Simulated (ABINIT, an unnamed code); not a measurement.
# Li3OBr (Pm-3m): bands and cutoff in G0W0 with ABINIT, part 2 of 2

Wanted: a converged G0W0 gap of Li3OBr (Pm-3m), or an estimate of the limit.

ABINIT 10.8.3.22 (patched build); LDA and many-body steps on it, plane waves. Known limits of the many-body steps: not at the basis limit; no spin-orbit coupling; coarse k mesh.

So far. Step 3 (Screening, 2×2×2 mesh, 23 bands, screening to 62.6 eV): Local fields lower ε∞ by 10 %. On a Γ-centred mesh this coarse the value itself is usually too large, while a short band sum pulls it down. Step 4 (23 bands, 62.6 eV): The gap on the mesh goes from 4.25 eV to 6.36 eV, a correction of +2.10 eV.

### 6. 51 bands, 114.3 eV

This step: G0W0 on LDA, plane waves, norm-conserving pseudopotentials.

Input file run.abi:

```
acell 3*1.0 Angstrom
rprim 
  3.948643000000 0.000000000000 0.000000000000
  0.000000000000 3.948643000000 0.000000000000
  0.000000000000 0.000000000000 3.948643000000
ntypat 3
znucl 3 35 8
natom 5
typat 1 1 1 2 3
xred 
  0.500000000000 0.000000000000 0.000000000000
  0.000000000000 0.000000000000 0.500000000000
  0.000000000000 0.500000000000 0.000000000000
  0.500000000000 0.500000000000 0.500000000000
  0.000000000000 0.000000000000 0.000000000000
pp_dirpath "pseudos"
pseudos "Li.upf, Br.upf, O.upf"
ecut 36
ngkpt 2 2 2
nshiftk 1
shiftk 0 0 0
kptopt 1
chksymbreak 0
istwfk *1
occopt 1
irdwfk 1
optdriver 4
nband 51
gwcalctyp 0
ecutsigx 36
symsigma 1
nkptgw 2
kptgw 
  0.5000000000 0.5000000000 0.0000000000
  0.0000000000 0.0000000000 0.0000000000
bdgw 
  10 13
  9 14
ecuteps 4.2
irdscr 1
ppmodel 1
indata_prefix "in"
outdata_prefix "out"
tmpdata_prefix "tmp"
```

The run is started by

```sh
$ abinit run.abi > log
```

Numbers of over 12 decimals in the logs are rounded to 6 here.

What it wrote:

```text
.Version 10.8.3.22 of ABINIT. v10.8.2 released Aug 2026.

 Symmetries : space group Pm -3 m (#221); Bravais cP (primitive cubic)
[... echo of the input left out ...]
== DATASET  1 ==================================================================
-   mpi_nproc: 1, omp_nthreads: -1 (-1 if OMP is not activated)

--- !DatasetInfo
iteration_state: {dtset: 1, }
dimensions: {natom: 5, nkpt: 4, mband: 51, nsppol: 1, nspinor: 1, nspden: 1, mpw: 4337, }
cutoff_energies: {ecut:  36.0, pawecutdg:  -1.0, }
electrons: {nelect:   2.20000000E+01, charge:   0.00000000E+00, occopt:   1.00000000E+00, tsmear:   1.00000000E-02, }

 SIGMA: Calculation of the GW corrections

 Based on a program developped by R.W. Godby, V. Olevano, G. Onida, and L. Reining.
 Incorporated in ABINIT by V. Olevano, G.-M. Rignanese, and M. Torrent.
.Using double precision arithmetic ; gwpc =  8

[... cell and pseudopotentials left out ...]
--------------------------------------------------------------------------------

 ==== K-mesh for the wavefunctions ====
 Number of points in the irreducible wedge :     4
[... list of points left out ...]
 Together with 48 symmetry operations and time-reversal symmetry
 yields     8 points in the full Brillouin Zone.

 ==== Q-mesh for screening function ====
 Number of points in the irreducible wedge :     4
[... list of points left out ...]
 Together with 48 symmetry operations and time-reversal symmetry
 yields     8 points in the full Brillouin Zone.

 vcoul_init : cutoff-mode = AUXILIARY_FUNCTION
 q-points for optical limit:   1
     1)      0.000010    0.000020    0.000030
 setmesh: FFT mesh size selected  =    45x   45x   45
          total number of points  =        91125

 Number of electrons calculated from density =   22.0000; Expected =   22.0000
[...]
number of omega for Sigma on real axis              0
 max omega for Sigma on real axis  [eV]           0.00
 zcut for avoiding poles [eV]                     0.10

 EPSILON^-1 parameters (SCR file):
 dimension of the eps^-1 matrix on file            171
 dimension of the eps^-1 matrix used               171
 number of plane-waves for wavefunctions          4337
 number of bands                                    51
 number of q-points in IBZ                           4
 number of frequencies                               2
 number of real frequencies                          1
 number of imag frequencies                          1

 matrix elements of self-energy operator (all in [eV])

 Perturbative Calculation

--- !SelfEnergy_ee
iteration_state: {dtset: 1, }
kpoint     : [   0.500,    0.500,    0.000, ]
spin       : 1
KS_gap     :    4.253
QP_gap     :    5.981
Delta_QP_KS:    1.728
data: !SigmaeeData |
     Band     E0 <VxcDFT>   SigX SigC(E0)      Z dSigC/dE  Sig(E)    E-E0       E
       10   1.879 -17.936 -22.847   4.383   0.771  -0.297 -18.343  -0.407   1.473
       11   1.879 -17.936 -22.847   4.383   0.771  -0.297 -18.343  -0.407   1.473
       12   6.132  -8.594  -3.577  -3.440   0.838  -0.193  -7.272   1.322   7.454
[...]
--- !SelfEnergy_ee
iteration_state: {dtset: 1, }
kpoint     : [   0.000,    0.000,    0.000, ]
spin       : 1
KS_gap     :    4.876
QP_gap     :    6.636
Delta_QP_KS:    1.760
data: !SigmaeeData |
     Band     E0 <VxcDFT>   SigX SigC(E0)      Z dSigC/dE  Sig(E)    E-E0       E
[...]
13   8.012  -8.680  -3.736  -3.475   0.836  -0.196  -7.452   1.228   9.240
       14   8.012  -8.680  -3.736  -3.475   0.836  -0.196  -7.452   1.228   9.240

== END DATASET(S) ==============================================================
================================================================================

 -outvars: echo values of variables after computation  --------
           etotal      0.0000000000E+00
            nband          51
             nkpt           4
          spgroup         221
 [... the other variables as echoed above ...]

 Calculation completed.
```

Numbers from this step:

* G0W0 gap on the points computed: 5.981 eV
* starting gap on the mesh: 4.253 eV
* k of the valence top: 0.5, 0.5, 0
* k of the conduction bottom: 0.5, 0.5, 0
* Z at the valence top: 0.771
* Z at the conduction bottom: 0.838
* least direct G0W0 gap on the computed points: 5.981 eV

Against G0W0 in ABINIT (2×2×2 mesh, 23 bands, screening to 62.6 eV, Godby-Needs plasmon pole), the gap moves by −0.375 eV.

### 7. Screening, 2×2×2 mesh, 111 bands, screening to 176.9 eV

This step: RPA screening on LDA, plane waves, norm-conserving pseudopotentials.

run.abi, as its differences from that of step 6:

```diff
@@ -26,17 +26,8 @@
 irdwfk 1
-optdriver 4
-nband 51
-gwcalctyp 0
-ecutsigx 36
-symsigma 1
-nkptgw 2
-kptgw 
-  0.5000000000 0.5000000000 0.0000000000
-  0.0000000000 0.0000000000 0.0000000000
-bdgw 
-  10 13
-  9 14
-ecuteps 4.2
-irdscr 1
-ppmodel 1
+optdriver 3
+nband 111
+ecuteps 6.5
+inclvkb 2
+awtr 1
+symchi 1
 indata_prefix "in"
```

The run is started by

```sh
$ abinit run.abi > log
```

What it wrote:

```text
.Version 10.8.3.22 of ABINIT. v10.8.2 released Aug 2026.

 Symmetries : space group Pm -3 m (#221); Bravais cP (primitive cubic)
[... echo of the input left out ...]
== DATASET  1 ==================================================================
-   mpi_nproc: 1, omp_nthreads: -1 (-1 if OMP is not activated)

--- !DatasetInfo
iteration_state: {dtset: 1, }
dimensions: {natom: 5, nkpt: 4, mband: 111, nsppol: 1, nspinor: 1, nspden: 1, mpw: 4337, }
cutoff_energies: {ecut:  36.0, pawecutdg:  -1.0, }
[...]
--------------------------------------------------------------------------------
[... chi0 elements left out ...]
 For q-point:  0.000010 0.000020 0.000030
  dielectric constant =   4.4552
  dielectric constant without local fields =   5.0213

  Average fulfillment of the sum rule on Im[epsilon] for q-point    1 :     72.37  [%]
[... wings left out ...]
  q-point number  2        q = ( 0.500000, 0.000000, 0.000000) [r.l.u.]
--------------------------------------------------------------------------------
[... chi0 elements left out ...]
  Average fulfillment of the sum rule on Im[epsilon] for q-point    2 :     78.52  [%]

 [... 2 further q-points ...]
```

This step gave:

| Quantity | Value |
| --- | --- |
| ε∞ with local fields, on this mesh, along the program's q direction | 4.455 |
| the same without local fields | 5.021 |
| plasma frequency | 22.20 eV |
| plane waves in the screening matrix | 341 |

### 8. 111 bands, 176.9 eV

This step: G0W0 on LDA, plane waves, norm-conserving pseudopotentials.

run.abi, as its differences from that of step 7:

```diff
@@ -26,8 +26,17 @@
 irdwfk 1
-optdriver 3
+optdriver 4
 nband 111
+gwcalctyp 0
+ecutsigx 36
+symsigma 1
+nkptgw 2
+kptgw 
+  0.5000000000 0.5000000000 0.0000000000
+  0.0000000000 0.0000000000 0.0000000000
+bdgw 
+  10 13
+  9 14
 ecuteps 6.5
-inclvkb 2
-awtr 1
-symchi 1
+irdscr 1
+ppmodel 1
 indata_prefix "in"
```

The run is started by

```sh
$ abinit run.abi > log
```

What it wrote:

```text
.Version 10.8.3.22 of ABINIT. v10.8.2 released Aug 2026.

 Symmetries : space group Pm -3 m (#221); Bravais cP (primitive cubic)
[... echo of the input left out ...]
== DATASET  1 ==================================================================
-   mpi_nproc: 1, omp_nthreads: -1 (-1 if OMP is not activated)

--- !DatasetInfo
iteration_state: {dtset: 1, }
dimensions: {natom: 5, nkpt: 4, mband: 111, nsppol: 1, nspinor: 1, nspden: 1, mpw: 4337, }
cutoff_energies: {ecut:  36.0, pawecutdg:  -1.0, }
[...]
Band     E0 <VxcDFT>   SigX SigC(E0)      Z dSigC/dE  Sig(E)    E-E0       E
[...]
13   8.012  -8.680  -3.736  -3.753   0.832  -0.202  -7.689   0.991   9.003
       14   8.012  -8.680  -3.736  -3.753   0.832  -0.202  -7.689   0.991   9.003

== END DATASET(S) ==============================================================
================================================================================

 -outvars: echo values of variables after computation  --------
           etotal      0.0000000000E+00
            nband         111
             nkpt           4
          spgroup         221
 [... the other variables as echoed above ...]

 Calculation completed.
```

This step gave:

| Item | Value |
| --- | --- |
| G0W0 gap on the points computed | 6.016 eV |
| starting gap on the mesh | 4.253 eV |
| k of the valence top | 0.5, 0.5, 0 |
| k of the conduction bottom | 0.5, 0.5, 0 |
| least direct G0W0 gap on the computed points | 6.016 eV |

Against G0W0 in ABINIT (2×2×2 mesh, 51 bands, screening to 114.3 eV, Godby-Needs plasmon pole), the gap moves by +0.035 eV.

### 9. The runs together

| run | mesh | bands | screening cutoff (eV) | DFT gap (eV) | gap on the mesh (eV) | direct (eV) | ε∞ used |
| --- | --- | --- | --- | --- | --- | --- | --- |
| 23 bands, 62.6 eV | 2×2×2 | 23 | 62.6 | 4.253 | 6.356 | 6.356 | 4.40 |
| 51 bands, 114.3 eV | 2×2×2 | 51 | 114.3 | 4.253 | 5.981 | 5.981 | 4.46 |
| 111 bands, 176.9 eV | 2×2×2 | 111 | 176.9 | 4.253 | 6.016 | 6.016 | 4.46 |

### 10. What came out

* 23 bands, 62.6 eV: 6.356 eV
* 51 bands, 114.3 eV: 5.981 eV
* 111 bands, 176.9 eV: 6.016 eV
* known limits: not at the basis limit; no spin-orbit coupling; coarse k mesh

From the first rung to the last the gap moves by −0.34 eV. The gap turns back along the series, so no limit is drawn from it. In the G0W0 runs levels were corrected at 2 k points alone, so a gap called «on the mesh» is the least over those, and an edge elsewhere would be missed. The 2×2×2 mesh is coarse for this cell, which bears on the long-range parts of exchange and screening. The many-body steps are scalar-relativistic: spin-orbit coupling is not in them.

[Paths, hosts, dates, memory and timing lines, banners, echoed tables and standing remarks are left out of the program output.]

[Logs are printed without paths, hosts, clocks, repeated set-up lines and the standing remarks that a program may print on its own settings, such as how far it seeks lower states.]

[Runs of the session that timed out or met a known fault of the program may be left out.]

[Hosts, paths, dates, database ids (printed as entryN), source tags and the programs' standing remarks are cut or masked in the printed files.]

[G0W0 gaps are taken among the corrected bands and points alone; a level outside them can change the order at an edge.]

[Where the unnamed code stands beside ABINIT at settings called matched, ABINIT's density can come from a denser mesh and the files from another edition; pairs whose starting gaps differed by over 0.03 eV were left out, so agreement reads better than it is.]
